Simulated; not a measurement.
## Simulated XPS, UPS and emission spectra of BaZrS3

Aim: the valence spectrum of BaZrS3 from He I to hard X-rays, and which orbitals make each feature. Spin–orbit coupling is left out of the bands throughout.

Method: DFT, LDA, plane-wave PAW, default files, scalar-relativistic, in the first sound run; inputs show where later runs differ.

**Measured values to reproduce.**

For BaZrS3, distorted perovskite (conventional solid-state reaction of BaS and ZrS2), “Band-Gap Control via Structural and Chemical Tuning of Transition Metal Perovskite Chalcogenides” (2018, arxiv:1804.09362) quotes earlier work: band gap (optical gap, earlier experiment) 1.85 eV [literature value cited from another group's sample].

This is a report of a sequence of runs, with most program output left out.

### Step 1. The starting structure

It takes space group Pnma (No. 62, orthorhombic). The conventional cell has a = 7.134 Å, b = 10.042 Å, c = 7.064 Å, α = 90.00°, β = 90.00°, γ = 90.00°. Nearest to Ba lie 10 S at 3.18 to 3.95 Å. Zr has 6 S at 2.55 to 2.56 Å nearest. Nearest to S lie 2 Zr at 2.55 to 2.56 Å and 3 Ba at 3.20 to 3.46 Å. S has 2 Zr at 2.55 Å and 4 Ba at 3.18 to 3.95 Å nearest. Farther neighbours and most contacts between anions are not listed.

### Step 2. The base run

The base run gives the projected DOS, from which the spectra are built. The DOS is taken on a denser mesh than the density.

File input.yaml:

```yaml
crystal:
  lattice:
    - [7.13448881, 0.0, 0.0]
    - [0.0, 10.04182376, 0.0]
    - [0.0, 0.0, 7.0635613]
  atoms:
    - { symbol: Ba, position: [0.95697275, 0.75, 0.99124992] }
    - { symbol: Ba, position: [0.54302725, 0.25, 0.49124992] }
    - { symbol: Ba, position: [0.45697275, 0.75, 0.50875008] }
    - { symbol: Ba, position: [0.04302725, 0.25, 0.00875008] }
    - { symbol: Zr, position: [0.0, 0.5, 0.5] }
    - { symbol: Zr, position: [0.5, 0.5, 0.0] }
    - { symbol: Zr, position: [0.5, 0.0, 0.0] }
    - { symbol: Zr, position: [0.0, 0.0, 0.5] }
    - { symbol: S, position: [0.21325579, 0.53182143, 0.78661805] }
    - { symbol: S, position: [0.28674421, 0.46817857, 0.28661805] }
    - { symbol: S, position: [0.71325579, 0.96817857, 0.71338195] }
    - { symbol: S, position: [0.78674421, 0.03182143, 0.21338195] }
    - { symbol: S, position: [0.78674421, 0.46817857, 0.21338195] }
    - { symbol: S, position: [0.71325579, 0.53182143, 0.71338195] }
    - { symbol: S, position: [0.28674421, 0.03182143, 0.28661805] }
    - { symbol: S, position: [0.21325579, 0.96817857, 0.78661805] }
    - { symbol: S, position: [0.00584184, 0.75, 0.43910274] }
    - { symbol: S, position: [0.49415816, 0.25, 0.93910274] }
    - { symbol: S, position: [0.50584184, 0.75, 0.06089726] }
    - { symbol: S, position: [0.99415816, 0.25, 0.56089726] }
kpoints:
  mp_grid: { grid: [4, 2, 4] }
  band_path:
    path:
      - [0.0, 0.0, 0.0]
      - [0.5, 0.0, 0.0]
      - [0.5, 0.5, 0.0]
      - [0.0, 0.5, 0.0]
      - [0.0, 0.0, 0.0]
      - [0.0, 0.0, 0.5]
      - [0.5, 0.0, 0.5]
      - [0.5, 0.5, 0.5]
      - [0.0, 0.5, 0.5]
      - [0.0, 0.0, 0.5]
    npoints: 6
scf:
  occupations: { method: fermi_dirac, width: 0.02 }
  n_extra_bands: 40
hamiltonian:
  xc: lda
  pseudopotentials: { kind: paw }
output:
  forces: true
  stress: true
  dos:
    projected:
      site_lists:
        Ba1: [0, 1, 2, 3]
        Zr5: [4, 5, 6, 7]
        S9: [8, 9, 10, 11, 12, 13, 14, 15]
        S17: [16, 17, 18, 19]
    de: 0.05
    e_range: [-36, 12]
    nscf_kmesh: { grid: [6, 4, 6] }
  fatbands: true
```

Started as:

```
$ dft run input.yaml --threads 4 --pin off --max-ram 8192MiB --backend cpu --events-out ev --progress --plain --runs-dir out
```

The job ended after 2.4 min (4 threads of Arm Neoverse V2, shared host; peak memory 2.4 GiB).

This step gave:

- free energy: -49900.5034 eV
- Fermi energy: 7.448 eV
- symmetry operations: 8
- pressure: -4.713 GPa
- gap on the k-mesh: 0.9063 eV
- zero of energy: valence-band maximum
- share of occupied states in no projected shell: 0.0098 of the occupied states in the window
- gap on the path: 0.9063 eV
- least direct gap on the path: 0.9063 eV
- valence top on path: 0 eV

The electronic bands at the labelled points (eV, zero at the valence-band maximum; v1 is the highest filled band, c1 the lowest empty one):

```tsv
point	v4	v3	v2	v1	c1	c2	c3	c4
Γ	-0.15	-0.06	-0.03	0.00	0.91	1.00	1.05	1.17
halfway	-0.32	-0.20	-0.14	-0.11	1.34	1.35	1.62	1.68
X	-0.52	-0.52	-0.25	-0.25	1.95	1.95	2.10	2.10
halfway	-0.49	-0.49	-0.27	-0.27	2.02	2.02	2.14	2.14
S	-0.34	-0.34	-0.34	-0.34	2.31	2.31	2.31	2.31
halfway	-0.35	-0.35	-0.22	-0.22	1.64	1.64	2.06	2.06
Y	-0.26	-0.26	-0.18	-0.18	1.07	1.07	1.96	1.96
halfway	-0.23	-0.18	-0.17	-0.10	1.06	1.07	1.28	1.42
Γ	-0.15	-0.06	-0.03	0.00	0.91	1.00	1.05	1.17
halfway	-0.27	-0.19	-0.16	-0.13	1.30	1.36	1.50	1.65
Z	-0.47	-0.47	-0.29	-0.29	1.99	1.99	2.09	2.09
halfway	-0.59	-0.59	-0.10	-0.10	1.38	1.38	2.48	2.48
U	-0.37	-0.37	-0.03	-0.03	1.03	1.03	2.44	2.44
halfway	-0.63	-0.63	-0.08	-0.08	1.40	1.40	2.48	2.48
R	-0.36	-0.36	-0.36	-0.36	2.09	2.09	2.09	2.09
halfway	-0.42	-0.42	-0.29	-0.29	2.11	2.11	2.16	2.16
T	-0.36	-0.36	-0.30	-0.30	2.26	2.26	2.27	2.27
halfway	-0.44	-0.44	-0.29	-0.29	2.07	2.07	2.13	2.13
Z	-0.47	-0.47	-0.29	-0.29	1.99	1.99	2.09	2.09
```

Of the projections kept (Ba s, Ba p, Zr s, Zr d, S s, S p, not projected), the largest for each band there; the rest of the weight can lie on other orbitals:

```tsv
point	v4	v3	v2	v1	c1	c2	c3	c4
Γ	S p 0.89	S p 0.97	S p 0.98	S p 0.98	Zr d 0.92	Zr d 0.86	Zr d 0.87	Zr d 0.93
X	S p 0.92	S p 0.92	S p 0.92	S p 0.92	Zr d 0.70	Zr d 0.70	Zr d 0.73	Zr d 0.73
S	S p 0.94	S p 0.94	S p 0.94	S p 0.94	Zr d 0.70	Zr d 0.70	Zr d 0.70	Zr d 0.70
Y	S p 0.94	S p 0.94	S p 0.93	S p 0.93	Zr d 0.92	Zr d 0.92	Zr d 0.69	Zr d 0.69
Γ	S p 0.89	S p 0.97	S p 0.98	S p 0.98	Zr d 0.92	Zr d 0.86	Zr d 0.87	Zr d 0.93
Z	S p 0.92	S p 0.92	S p 0.93	S p 0.93	Zr d 0.71	Zr d 0.71	Zr d 0.71	Zr d 0.71
```

The DOS has structure finer than the step of the table below, so its rows give means over 1 eV, whole bins alone (the curve runs from -28.4 to 5.84 eV). Peaks (eV: height): total -26.9: 240, -26.5: 80, -11.7: 53.3, -2.5: 40.2; S 3p -3.1: 18.0, -2.5: 32.7, -0.5: 24.4, -0.3: 22.3; Ba 5p -11.7: 48.0, -10.7: 11.5; S 3s -12.3: 9.31, -11.0: 25.1, -10.7: 21.8; Zr 4d -3.1: 7.76, 2.7: 16.1, 3.0: 12.5, 3.9: 8.14.

* holds the states left over by the projection beside any projected weight of its own, shared among the starred shells. The DOS by E, zero at the valence-band maximum; means over each step; 7 of 12 lines; values in states/eV/cell:

```tsv
E (eV)	total	S 3p	Ba 5p	S 3s	Zr 4d	Zr 5s	Ba 6s
-27	26.5	0.377	1.2e-4	0.116	0.00909	0.0163	0.0278
-26	5.46	0.0540	0	0.00228	0.0122	0.0225	0.0135
-25	0	0	0	0	0	0	0
-24	0	0	0	0	0	0	0
-23	0	0	0	0	0	0	0
-22	0	0	0	0	0	0	0
-21	0	0	0	0	0	0	0
-20	0	0	0	0	0	0	0
-19	0	0	0	0	0	0	0
-18	0	0	0	0	0	0	0
-17	0	0	0	0	0	0	0
-16	0	0	0	0	0	0	0
-15	0	0	0	0	0	0	0
-14	0	0	0	0	0	0	0
-13	0.205	0.00194	0.0937	0.0734	0.00528	0.0282	0.00216
-12	23.8	0.444	16.9	4.92	0.338	0.735	0.321
-11	21.4	0.124	5.62	13.6	1.16	0.499	0.329
-10	2.60	0.0109	0.775	1.69	0.0618	0.0166	0.0172
-9	0	0	0	0	0	0	0
-8	0	0	0	0	0	0	0
-7	0	0	0	0	0	0	0
-6	0	0	0	0	0	0	0
-5	0	0	0	0	0	0	0
-4	5.72	4.01	0	0.0842	0.746	0.757	0.0610
-3	20.8	14.9	0	0.161	4.55	0.187	0.459
-2	18.1	14.1	0	0.159	2.91	0.0561	0.138
-1	18.6	16.3	0	0.191	1.21	0.0411	0.140
0	8.84	8.21	0	0.0387	0.236	0.0133	0.0362
1	1.60	0.184	0	0.00220	1.31	0.00109	0.00290
2	9.43	1.73	0	0.0694	6.78	0.0256	0.0798
3	13.0	2.48	0	0.189	8.73	0.0510	0.257
4	10.4	1.07	0	0.726	3.90	0.0867	0.294
5	21.1	1.34	0	0.637	2.60	0.322	1.30
```

This run's widths, added to any smearing of the DOS itself: Gaussian 0.45 eV, Lorentzian 0.05 eV plus 0.05 an eV of depth. Intensity against binding energy, zero at the valence-band maximum; values in % of the maximum within 13 eV:

```tsv
binding energy (eV)	21.2 eV	150 eV	1486.7 eV	9251.7 eV
-1	0.792	1.08	0.582	0.274
0	19.6	31.6	9.74	1.61
1	54.3	74.7	24.6	4.03
2	62.4	61.4	23.4	3.70
3	89.1	75.6	31.0	5.16
4	19.1	21.2	8.79	2.87
5	1.54	1.94	1.37	0.815
6	0.620	1.15	1.27	0.971
7	0.347	1.15	1.65	1.38
8	0.224	1.62	2.62	2.26
9	0.157	3.30	5.50	4.76
10	-	16.2	25.7	21.6
11	-	56.7	90.7	76.7
12	-	40.8	93.7	93.5
13	-	8.26	17.4	16.8
14	-	2.39	4.96	4.69
15	-	1.27	2.66	2.46
16	-	0.868	1.87	1.70
17	-	0.695	1.58	1.40
18	-	0.630	1.51	1.32
19	-	0.634	1.61	1.39
20	-	0.703	1.87	1.61
21	-	0.854	2.37	2.03
22	-	1.15	3.27	2.81
23	-	1.72	5.02	4.34
24	-	3.04	8.94	7.87
25	-	6.92	20.4	18.6
26	-	23.5	69.0	64.7
27	-	40.4	123	94.6
28	-	12.2	37.5	28.1
```

Maxima picked by a test of local sharpness, so broad peaks and shoulders can be missing; peaks within 0.45 eV of a curve's cut are left out. Valence peaks, by row:

```tsv
photon energy (eV)	binding energy (eV)	height (% of the maximum within 13 eV)	main shell	its share (%)
21.2	2.588	100	Zr 4d	53.01
21.2	0.6884	64.79	S 3p	73.18
150	26.79	43.47	Zr 4p	79.66
150	11.79	42.99	Ba 5p	50.73
150	10.84	60.28	S 3s	75.45
150	2.538	100	S 3p	86.12
150	0.6384	93.57	S 3p	94.91
1487	26.79	132	Zr 4p	85.01
1487	11.79	100	Ba 5p	77.18
1487	10.84	93.78	S 3s	54.59
1487	2.538	37.48	S 3p	63.17
1487	0.6384	29.86	S 3p	81.77
9252	26.69	106.4	Zr 4p	62.1
9252	11.79	100	Ba 5p	85.33
9252	10.89	77.97	Ba 5p	55.97
9252	2.588	5.801	S 3p	49.87
9252	0.6884	4.675	S 3p	64.17
```

The intensity has structure finer than the step of the table below, so its rows give means over 1 eV, whole bins alone (the curve runs from -28.4 to 1.44 eV). Peaks (eV: height): Zr L-beta2 -11.0: 18.2, -2.7: 99.9; S K-beta -2.5: 98.9, -0.7: 100.0; S K-beta, E along x -2.5: 96.9, -0.7: 99.1; S K-beta, E along y -2.6: 99.3, -0.7: 99.9; S K-beta, E along z -2.5: 101, -0.7: 101.

Shapes are the site's partial DOS without matrix elements, which overweights lines from ligand s bands. Table of intensity by emission energy less the core level's binding energy, zero at the valence-band maximum; means over each step; values in % of the unpolarised maximum:

```tsv
emission energy less the core level's binding energy (eV)	Zr L-beta2	S K-beta	S K-beta, E along x	S K-beta, E along y	S K-beta, E along z	S L2,3
-27	0.430	0.870	0.855	0.880	0.876	0.443
-26	0.457	0.654	0.642	0.660	0.661	0.283
-25	0.418	0.307	0.302	0.309	0.310	0.149
-24	0.410	0.193	0.190	0.194	0.194	0.128
-23	0.435	0.156	0.154	0.156	0.157	0.134
-22	0.481	0.145	0.144	0.146	0.146	0.152
-21	0.546	0.146	0.145	0.147	0.147	0.180
-20	0.632	0.154	0.154	0.155	0.155	0.220
-19	0.747	0.168	0.168	0.169	0.169	0.279
-18	0.906	0.188	0.188	0.189	0.189	0.367
-17	1.14	0.216	0.215	0.216	0.217	0.507
-16	1.50	0.255	0.254	0.255	0.256	0.752
-15	2.12	0.316	0.315	0.316	0.317	1.24
-14	3.38	0.435	0.433	0.434	0.437	2.55
-13	6.38	0.814	0.811	0.814	0.816	9.88
-12	12.3	1.73	1.73	1.70	1.78	34.9
-11	17.4	1.44	1.41	1.43	1.48	77.5
-10	12.2	1.00	0.983	1.01	1.01	29.7
-9	6.95	0.992	0.986	0.995	0.994	4.69
-8	5.80	1.28	1.28	1.29	1.28	1.90
-7	6.80	1.89	1.88	1.89	1.88	1.04
-6	10.3	3.21	3.20	3.23	3.20	0.671
-5	20.2	7.49	7.48	7.59	7.40	0.498
-4	49.9	30.5	30.4	30.9	30.1	0.972
-3	92.5	78.0	77.1	78.2	78.6	1.56
-2	83.3	82.4	82.6	82.1	82.4	1.53
-1	50.6	88.6	89.1	88.3	88.4	1.70
0	25.2	52.7	52.6	52.9	52.5	0.523
```

Shapes are the site's partial DOS without matrix elements, which overweights lines from ligand s bands. Emission peaks, by row:

```tsv
line	energy (eV)	height (%)
Zr L-beta2	-10.94	18.18
Zr L-beta2	-2.688	100
S K-beta	-2.488	99.18
S K-beta	-0.6884	100
S K-beta, E along x	-2.488	97.18
S K-beta, E along x	-0.6884	99.1
S K-beta, E along y	-2.538	99.61
S K-beta, E along y	-0.6884	99.96
S K-beta, E along z	-2.488	100.8
S K-beta, E along z	-0.6884	100.9
S L2,3	-11.94	37.55
S L2,3	-10.79	100
```

Broadened DOS, unweighted empty DOS against E, zero at the valence-band maximum; read off at these points:

```tsv
E (eV)	broadened DOS, unweighted empty DOS (states/eV/cell)
-0.96	0
-0.66	0
-0.36	0
-0.06	0
0.04	0
0.24	1.6e-4
0.54	0.0168
0.84	0.374
1.14	2.15
1.44	4.74
1.74	6.80
2.04	9.18
2.24	12.0
2.54	17.2
2.74	18.2
2.84	17.5
3.14	10.7
3.44	3.66
3.74	6.85
4.04	12.8
4.34	14.3
4.64	17.4
4.94	21.5
5.24	22.7
```

Recipe: projected DOS times atomic cross section and asymmetry factor (unpolarised light, 54.7° from the beam), occupied states only, Fermi edge at 300 K, a Lorentzian width of 0.05 eV growing by 0.05 eV per eV of binding energy, and a resolution of 0.45 eV. Curves are cut 10 eV under the photon energy, above any shell that the free atom's threshold puts out of reach, or at the lower edge of the window: 9.7 eV at 21.2 eV, 28.4 eV at 150 eV, 28.4 eV at 1486.7 eV and 28.4 eV at 9251.7 eV. A star in tables and legends marks shells that hold the states left over by the projection (1.0 % of the filled ones), a stand-in for orbitals that the files don't project on. Matrix elements of the solid and inelastic losses aren't modelled, nor non-dipole terms, which matter above 3 keV.

How the area divides among the shells (%):

```tsv
shell	21.2 eV	150 eV	1486.7 eV	9251.7 eV
Ba 5s	0.0	4.0	7.8	19.7
Ba 5p	0.0	8.2	22.7	33.1
S 3s	0.0	16.6	14.7	12.6
S 3p	52.8	49.3	10.7	1.7
Zr 4p	0.0	15.2	38.7	31.0
Zr 4d	45.5	6.3	4.5	0.6
```

Cross sections used, in Mb an electron:

```tsv
shell	21.2 eV	150 eV	1486.7 eV	9251.7 eV
Ba 5s	-	0.044	0.0014	4.4e-5
Ba 5p	-	0.029	0.0014	2.4e-5
S 3s	-	0.067	9.8e-4	1.0e-5
S 3p	1.1	0.071	2.5e-4	5.0e-7
Zr 4p	-	0.056	0.0024	2.3e-5
Zr 4d	5.5	0.047	5.6e-4	8.7e-7
```

At this lattice the functional leaves a pressure of -4.7 GPa, which narrows the bands against the functional's own equilibrium.

### Step 3. With PBEsol

This step: DFT, PBEsol, plane-wave PAW, default files, scalar-relativistic.

The run is repeated with PBEsol on the same cell, to see how much the levels hang on the functional.

Changes to input.yaml since step 2:

```diff
@@ -45,3 +45,3 @@
 hamiltonian:
-  xc: lda
+  xc: pbesol
   pseudopotentials: { kind: paw }
```

The job ended after 2.4 min (4 threads; peak memory 2.5 GiB; 9.5 min of CPU time).

This step gave:

| Property | Result |
| --- | --- |
| free energy | -50621.4581 eV |
| Fermi energy | 7.607 eV |
| pressure | -2.905 GPa |
| gap on the k-mesh | 0.9498 eV |
| share of occupied states in no projected shell | 0.0096 of the occupied states in the window |
| gap on the path | 0.9498 eV |
| least direct gap on the path | 0.9498 eV |

The electronic bands at the labelled points (eV, zero at the valence-band maximum; v1 is the highest filled band, c1 the lowest empty one):

```tsv
point	v4	v3	v2	v1	c1	c2	c3	c4
Γ	-0.14	-0.06	-0.03	0.00	0.95	1.03	1.09	1.21
halfway	-0.31	-0.20	-0.13	-0.10	1.37	1.39	1.66	1.72
X	-0.52	-0.52	-0.25	-0.25	1.99	1.99	2.14	2.14
halfway	-0.48	-0.48	-0.27	-0.27	2.06	2.06	2.19	2.19
S	-0.34	-0.34	-0.34	-0.34	2.35	2.35	2.35	2.35
halfway	-0.35	-0.35	-0.22	-0.22	1.68	1.68	2.11	2.11
Y	-0.26	-0.26	-0.17	-0.17	1.12	1.12	2.00	2.00
halfway	-0.23	-0.18	-0.17	-0.10	1.10	1.11	1.32	1.45
Γ	-0.14	-0.06	-0.03	0.00	0.95	1.03	1.09	1.21
halfway	-0.27	-0.18	-0.15	-0.13	1.34	1.40	1.55	1.69
Z	-0.47	-0.47	-0.29	-0.29	2.03	2.03	2.13	2.13
halfway	-0.59	-0.59	-0.10	-0.10	1.42	1.42	2.52	2.52
U	-0.37	-0.37	-0.03	-0.03	1.07	1.07	2.47	2.47
halfway	-0.63	-0.63	-0.08	-0.08	1.44	1.44	2.52	2.52
R	-0.36	-0.36	-0.36	-0.36	2.13	2.13	2.13	2.13
halfway	-0.42	-0.42	-0.28	-0.28	2.15	2.15	2.20	2.20
T	-0.36	-0.36	-0.30	-0.30	2.31	2.31	2.32	2.32
halfway	-0.43	-0.43	-0.28	-0.28	2.11	2.11	2.17	2.17
Z	-0.47	-0.47	-0.29	-0.29	2.03	2.03	2.13	2.13
```

Of the projections kept (Ba s, Ba p, Zr s, Zr d, S s, S p, not projected), the largest for each band there; the rest of the weight can lie on other orbitals:

```tsv
point	v4	v3	v2	v1	c1	c2	c3	c4
Γ	S p 0.89	S p 0.97	S p 0.98	S p 0.98	Zr d 0.92	Zr d 0.86	Zr d 0.87	Zr d 0.93
X	S p 0.92	S p 0.92	S p 0.93	S p 0.93	Zr d 0.70	Zr d 0.70	Zr d 0.73	Zr d 0.73
S	S p 0.94	S p 0.94	S p 0.94	S p 0.94	Zr d 0.70	Zr d 0.70	Zr d 0.70	Zr d 0.70
Y	S p 0.95	S p 0.95	S p 0.93	S p 0.93	Zr d 0.92	Zr d 0.92	Zr d 0.69	Zr d 0.69
Γ	S p 0.89	S p 0.97	S p 0.98	S p 0.98	Zr d 0.92	Zr d 0.86	Zr d 0.87	Zr d 0.93
Z	S p 0.92	S p 0.92	S p 0.93	S p 0.93	Zr d 0.72	Zr d 0.72	Zr d 0.71	Zr d 0.71
```

This run's widths, added to any smearing of the DOS itself: Gaussian 0.6 eV, Lorentzian 0.1 eV plus 0.05 an eV of depth. Table of intensity by binding energy, zero at the valence-band maximum; values in % of the maximum within 13 eV:

```tsv
binding energy (eV)	21.2 eV	40.8 eV	1486.7 eV	2150 eV	8047.8 eV
-1	1.26	1.47	0.820	0.637	0.350
0	24.0	22.0	11.7	7.92	2.19
1	57.0	52.9	25.7	17.4	4.79
2	68.2	64.9	25.8	17.4	4.68
3	89.7	86.2	31.7	21.4	6.01
4	21.4	21.3	9.53	6.89	3.13
5	2.13	2.91	1.71	1.43	0.991
6	0.843	1.98	1.50	1.37	1.14
7	0.473	2.16	1.92	1.82	1.62
8	0.306	3.12	3.03	2.91	2.66
9	0.215	6.24	6.40	6.18	5.67
10	-	27.8	29.8	28.6	25.8
11	-	90.9	95.1	91.7	83.7
12	-	92.1	92.5	92.6	92.8
13	-	20.0	20.3	20.2	19.9
14	-	5.69	5.69	5.63	5.45
15	-	3.09	3.03	2.97	2.84
16	-	2.22	2.12	2.07	1.95
17	-	1.90	1.77	1.72	1.60
18	-	1.85	1.69	1.64	1.50
19	-	1.99	1.78	1.73	1.57
20	-	2.33	2.07	2.00	1.81
21	-	2.95	2.61	2.53	2.28
22	-	4.07	3.60	3.48	3.15
23	-	6.20	5.52	5.35	4.88
24	-	10.9	9.86	9.57	8.88
25	-	24.1	22.7	22.1	21.2
26	-	77.2	73.4	71.7	69.6
27	-	153	123	118	96.5
28	-	53.6	42.4	40.4	32.2
```

Spectra as before, but with a recipe of its own (widths, and in some runs the light), which changes peak heights and what is resolved: Gaussian 0.6 eV, Lorentzian 0.1 eV plus 0.05 times the binding energy, linear light, analyser at 54.7°, Fermi edge at 77 K; some photon energies differ too.

The two runs compared:

```tsv
quantity	this run	base run	difference
gap on the path (eV)	0.9498	0.9063	0.0435
least direct gap on the path (eV)	0.9498	0.9063	0.0435
gap on the k-mesh (eV)	0.94981	0.90630	0.0435
```

The two runs differ clearly in the gap on the k-mesh: 0.950 eV against 0.906 eV.

At this level the gap is 0.95 eV on the path.

(Continued in part 2 of 2.)

[Logs are printed without paths, hosts, clocks, repeated set-up lines and the standing remarks that a program may print on its own settings, such as how far it seeks lower states.]

[Hosts, paths, dates, database ids (printed as entryN), source tags and the programs' standing remarks are cut or masked in the printed files.]

[Maps of the electrostatic potential energy from the program leave out the sawtooth potential of an applied field or a dipole correction, so their vacuum need not be flat; work functions include it.]

[Peak lists hold at most the 14 tallest peaks of each spectrum; further lines can be left out.]
